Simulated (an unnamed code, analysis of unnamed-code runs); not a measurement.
# V_O in YPO4 (I4_1/amd), charge 0, part 2 of 2

One charge state (0) of a vacancy in YPO4 (I4_1/amd), run in a cell of 48 host atoms with 1 O taken out.

unnamed code; plane-wave PAW DFT, r2SCAN; relaxation and single points of a defect supercell.

So far: The starting structure; Relaxation, r2SCAN.

## (3) Single point

Level of this step: plane-wave PAW DFT, r2SCAN; single point of a neutral defect supercell on the structure relaxed with r2SCAN (unnamed code).

This run also reports how far each state near the gap is spread.

Input file q0.point/input.yaml:

```yaml
crystal:
  checkpoint: "../q0.relax_smeared.run"
  host: checkpoint
basis:
  ecutwfc: 500
  xc_grid: 2
hamiltonian:
  xc: r2scan
kpoints:
  mp_grid: { grid: [1, 1, 1] }
scf:
  occupations: { method: fermi_dirac, width: 0.01 }
  max_iter: 80
output:
  forces: true
  eigenvalues: true
  charged_corrections:
    epsilon: [3.21, 3.21, 3.63]
    static_epsilon: [8.66, 8.66, 9.87]
    defect_position: [0.708029, 0.382677, 0.291971]
  eigenstates: { localisation: true }
  populations: true
  band_densities: [{ bands: [v1, v1] }, { bands: [c1, c1] }]
  write_density: true
  write_potential: true
  volumetric_format: npy
checkpoint:
  read: "../q0.relax_smeared.run"
  write: "../q0.point.run"
  compress: false
  write_wavefunctions: false
  write_every: 100000
```

Started as:

```
> dft run input.yaml --threads 4 --pin off --max-ram 7536MiB --backend cpu --events-out ev --progress --plain --runs-dir out
```

Numbers of over 12 decimals in the logs are rounded to 6 here.

The program printed:

```text
[...]
crystal.checkpoint: the structure is that of <dir>, a `relax` run, at its step 7: its result, under r2scan at a charge of 0 e; 47 atoms read, 0 with a starting moment; crystal.structure_sha256 for this input is
[...]
Crystal: 47 atoms, lattice volume = 574.420 Å³
Basis set: ecut = 500 eV, 14653 PW (Γ), exchange–correlation on 144×144×144 points (8 copies of the dense FFT grid, shifted against one another)
Bands: 204, of which v1, the nominal top of the filled ones, is band 157 counted from 1 (156 counted from 0)
Symmetry: 1 space group operations
[...]
k-points: 1
[...]
SCF iter   1: F=—  HF=-54650.111274 eV  |F-HF|=—  |Δ(HF+E_count)|=         —  Δρ=2.29e-6  dr2=2.17e-8  dr2_τ=1.87e-9  ethr=2.19e-11  ⟨swp⟩=4.0  Hψ=502  notcnv=0
[...]
SCF iter   2: F=-54650.111274 eV  HF=-54650.111274 eV  |F-HF|=6.58e-9  |Δ(HF+E_count)|=   1.06e-8  Δρ=1.40e-6  dr2=9.12e-9  dr2_τ=6.23e-10  ethr=6.91e-12  ⟨swp⟩=9.0  Hψ=1098  notcnv=0
SCF 1 converged in 2 iterations: F = -54650.111274 eV  dr2 = 9.12e-9
[...]
SCF converged after 2 iterations
Free energy (F): -54650.111274 eV
[...]
Internal energy: -54650.111274 eV  (E = F + TS)
E sigma→0 (E₀):  -54650.111274 eV
Fermi energy:    10.027368 eV
[...]
--- Forces (eV/Å), atoms counted from 1 ---
  atom   1  Y     -0.00035797    -0.00036757    -0.00134307
  atom   2  Y     -0.00009701     0.00021383    -0.00038497
  atom   3  Y      0.00025744    -0.00025942     0.00052166
  [... 3 atoms left out ...]
  atom   7  Y     -0.00035950    -0.00036540    -0.00293003
  [... 4 atoms left out ...]
  atom  12  P      0.00627697     0.00153272     0.00003988
  [... 6 atoms left out ...]
  atom  19  O      0.00020573     0.00022141     0.00180323
  [... 7 atoms left out ...]
  atom  27  O     -0.00491357     0.00080041     0.00144137
  [... 2 atoms left out ...]
  atom  30  O      0.00160728     0.00240184    -0.00016742
  atom  31  O     -0.00001909    -0.00005016     0.00135681
  [... 1 atom left out ...]
  atom  33  O      0.00054993    -0.00016817    -0.00028586
  [... 2 atoms left out ...]
  atom  36  O     -0.00051650    -0.00109107    -0.00166312
  [... 6 atoms left out ...]
  atom  43  O      0.00016701     0.00112102    -0.00205960
  [... 4 atoms left out ...]
  max |Σ_I F_I| component: 1.46e-3 eV/Å
--- Band table (eV) ---
[...]
--- Löwdin populations: 47 sites ---
  site symbol       q [e]
     0      Y      9.6771
     1      Y      9.6861
     2      Y      9.7075
  [... 3 atoms left out ...]
     6      Y      9.7396
  [... 4 atoms left out ...]
    11      P      3.5620
  [... 6 atoms left out ...]
    18      O      6.7781
  [... 7 atoms left out ...]
    26      O      6.7565
  [... 2 atoms left out ...]
    29      O      6.7835
    30      O      6.7781
  [... 1 atom left out ...]
    32      O      6.7808
  [... 2 atoms left out ...]
    35      O      6.7631
  [... 6 atoms left out ...]
    42      O      6.7630
  [... 4 atoms left out ...]
  spilling = 0.010919 (of n_electrons = 314.000000)
--- Band densities, each state counted as filled ---
  window                                       electrons  max residual (eV)  cut levels
  bands: [v1, v1]                               2.000000             1.8e-9           0
  bands: [c1, c1]                               2.000000             3.5e-5           0
```

The job ended after 4.6 s (4 threads of Intel Xeon Platinum 8259CL at 2.50GHz (Skylake/Cascade Lake), shared host; peak memory 1 GiB).

From eigenstates.tsv, first k-point; energies on the run's zero. The participation number counts the atoms that a state is spread over, of 47; bands count from 0.

| spin | band | energy (eV) | occupation | participation | largest share on | share |
| --- | --- | --- | --- | --- | --- | --- |
| both | 151 | 5.699 | 2.00 | 12.0 | O39 | 0.12 |
| both | 152 | 5.735 | 2.00 | 8.0 | O36 | 0.23 |
| both | 153 | 5.749 | 2.00 | 10.9 | O18 | 0.13 |
| both | 154 | 5.897 | 2.00 | 9.6 | O27 | 0.20 |
| both | 155 | 6.169 | 2.00 | 25.8 | O27 | 0.08 |
| both | 156 | 7.580 | 2.00 | 4.4 | P12 | 0.42 |
| both | 157 | 12.474 | 0.00 | 8.6 | Y3 | 0.26 |
| both | 158 | 12.631 | 0.00 | 8.3 | Y7 | 0.26 |
| both | 159 | 12.898 | 0.00 | 8.2 | Y3 | 0.25 |
| both | 160 | 12.907 | 0.00 | 9.7 | Y6 | 0.20 |
| both | 161 | 13.007 | 0.00 | 25.4 | Y3 | 0.09 |

Under r2SCAN at the zone centre alone, the highest filled state is spread over 4 of 47 atoms, and the lowest empty one, 4.89 eV above it, is spread over 9 of 47 atoms.

Löwdin populations of the atoms near the centre, and their excess over far atoms of the same element, which can also hold differences between inequivalent host sites (the log counts sites from 0):

| atom | distance from the centre (Å) | electrons | excess |
| --- | --- | --- | --- |
| P12 | 1.39 | 3.562 | 0.795 |
| Y3 | 2.34 | 9.708 | 0.026 |
| O27 | 2.38 | 6.756 | -0.023 |
| Y7 | 2.42 | 9.740 | 0.058 |
| O43 | 2.57 | 6.763 | -0.017 |
| O36 | 2.57 | 6.763 | -0.017 |
| O33 | 2.74 | 6.781 | 0.001 |
| O19 | 2.91 | 6.778 | -0.001 |

Smooth density of the highest filled band in the ac plane at fractional y = 0.383, through the centre, with atoms of Y and P and O within 0.45 Å of it.

Ten steps, logarithmic in the rise over the least value, from '_' (0.00 Å⁻³) to '@' (0.54 Å⁻³), each cell a mean:
```
__....::::....______________________________________
____________________________________________________
____________________________________________________
__________..________________________________________
__________::::______________________________________
____________..______________________________________
______________....__________________________________
____________________________________________________
____________________________________________________
____________________________________________________
____________________________________________________
____________________________________________________
____________________________....::....______________
__________________________..::------::::..__________
__________________________..::--======--::..________
__________________________..::==++++**++==--..______
____________________________::--++**######++--______
..__________________________..::==**##%%@@%%++::__::
++::____________________....__..--++##@@@@@@##==::++
@@**____________________..--..__..--++##@@%%**----##
@@##++--..________________::::____..--++**++::..--**
--##%%**--..__________________________..::::..::..::
__==****==::..________________________________..____
__::--==--::..______________________________________
```
Columns run along a (9.2 Å), rows up along c (9.8 Å). Atoms in or near the plane, at fractional coordinates: Y at (0.88, 0.63), P at (0.86, 0.14), O at (0.51, 0.17), O at (0.04, 0.13), O at (0.25, 0.75).

Smooth density of the lowest empty band in the ac plane at fractional y = 0.383, through the centre, with atoms of Y and P and O within 0.45 Å of it.

Ten steps, logarithmic in the rise over the least value, from '0' (0.00 Å⁻³) to '9' (0.13 Å⁻³), each cell a mean:
```
00013332100012321000000000
00002332100000110000000000
00001222100000000000000000
00000122100000000000000000
00000033000000000000111000
00000012001210000000122100
00000000013442100000023210
00000111003454310000002320
00000222101344310000001110
00000122210013443211122100
00000012210016887643234310
00000000000224899865333320
00000000002343589876432221
00000000013455346776543210
00000000013456532566653210
00000000012456653145654310
00000000001246665314565320
00001100000014566642466420
10012210001342356665356521
52012220000366335677745524
74112210011135413567873114
43333220012332101345674112
10133321002344321123443100
00023332001234432111111000
```
Columns run along a (9.2 Å), rows up along c (9.8 Å). Atoms in or near the plane, at fractional coordinates: Y at (0.88, 0.63), P at (0.86, 0.14), O at (0.51, 0.17), O at (0.04, 0.13), O at (0.25, 0.75).

Valence density in the ac plane at fractional y = 0.383, through the centre, with atoms of Y and P and O within 0.45 Å of it. It is the smooth field of the valence electrons, not physical close to the nuclei.

Values in e/Å³, 13 rows by 16 columns, each cell a mean:
```
0.1 0.1 0.1 0.1 0.0 0.1 0.1 0.1 0.1 0.3 0.3 0.2 0.1 0.0 0.1 0.1
0.0 0.1 0.3 0.5 0.2 0.0 0.0 0.0 0.0 0.1 0.4 0.5 0.2 0.0 0.0 0.0
0.1 0.1 0.6 3.1 3.1 0.6 0.1 0.1 0.1 0.1 0.1 0.3 0.3 0.1 0.0 0.1
0.3 0.3 0.3 1.5 3.3 1.4 0.2 0.1 0.4 0.7 0.4 0.2 0.8 1.3 0.6 0.2
0.2 0.3 0.2 0.2 0.4 0.4 0.2 0.2 0.3 0.8 0.7 0.3 1.1 3.3 3.1 1.1
0.3 0.1 0.1 0.1 0.1 0.2 0.3 0.5 0.7 0.4 0.2 0.1 0.2 1.4 2.8 1.9
0.3 0.4 0.3 0.1 0.0 0.1 0.2 0.3 0.4 0.3 0.1 0.0 0.1 0.1 0.3 0.4
0.2 0.8 1.6 0.6 0.1 0.0 0.1 0.1 0.1 0.1 0.1 0.0 0.0 0.0 0.0 0.0
0.0 0.2 0.8 0.7 0.2 0.0 0.0 0.0 0.0 0.0 0.1 0.1 0.1 0.1 0.0 0.0
0.2 0.1 0.2 0.4 0.2 0.1 0.3 0.4 0.2 0.1 0.1 0.3 0.5 0.4 0.2 0.2
3.1 1.1 0.2 0.4 0.4 0.2 0.6 2.6 2.3 0.4 0.1 0.2 0.7 0.5 0.6 1.6
4.4 3.8 0.6 0.2 0.3 0.3 0.3 1.4 2.7 1.0 0.1 0.1 0.3 0.4 0.4 1.3
0.5 0.9 0.4 0.1 0.1 0.3 0.4 0.3 0.5 0.5 0.2 0.0 0.1 0.2 0.4 0.3
```
Columns run along a (9.2 Å), rows up along c (9.8 Å). Atoms in or near the plane, at fractional coordinates: Y at (0.88, 0.63), P at (0.86, 0.14), O at (0.51, 0.17), O at (0.04, 0.13), O at (0.25, 0.75).

From the caveats of place-levels on the r2SCAN run of this state at the zone centre alone, each cut to its opening words:

- charge 0: its only k-point is the zone centre, where a defect's energies can be off by tenths of an eV or more

## (4) Outcome

```yaml
charge: 0
total_moment: none, the run has no spin polarisation
energy_gained_in_the_first_finished_relaxation_of_this_state_as_set_up: 0.88 eV, from the randomly displaced start
largest_displacement_from_the_ideal_sites: 0.15 Å
atoms_nearest_to_the_centre: P 1.39, Y 2.34, O 2.38, Y 2.42, O 2.57, O 2.57 Å
highest_filled_state_at_the_first_k_point: spread over 4 of 47 atoms
lowest_empty_state_at_the_first_k_point: 4.89 eV above it, spread over 9 of 47 atoms
```

In words: At charge 0 the cell relaxes by 0.88 eV from its start (a figure that depends in part on that start) in its first finished relaxation; after the last one (r2SCAN) atoms stand up to 0.15 Å from the ideal sites; at the first k-point the highest filled state is spread over 4 of 47 atoms and the lowest empty one lies 4.89 eV above it. place-levels (r2SCAN) holds charge 0 at 0 μB, and puts (+1/0) at 1.64 eV above the valence top, with a gap of 6.59 eV. The energy fell by 0.878 eV from the randomly displaced start; against the sites as typed, P12 ends farthest off, by 0.15 Å, once the mean shift is taken out. Keep in mind: sampling at the zone centre alone can move energies of charged and open-shell states by tenths of an eV or more in cells of this size; r2SCAN makes the gap too small and tends to spread out bound carriers.

[Logs are printed without paths, hosts, clocks, repeated set-up lines and the standing remarks that a program may print on its own settings, such as how far it seeks lower states.]

[Hosts, paths, dates, database ids (printed as entryN), source tags and the programs' standing remarks are cut or masked in the printed files.]

[A defect's name tells the site on which it was built; relaxed atoms can leave that site.]

[For some hosts the program warned that the k-mesh of the response run may be too coarse for force constants and the static dielectric constant; such warnings are not shown here.]
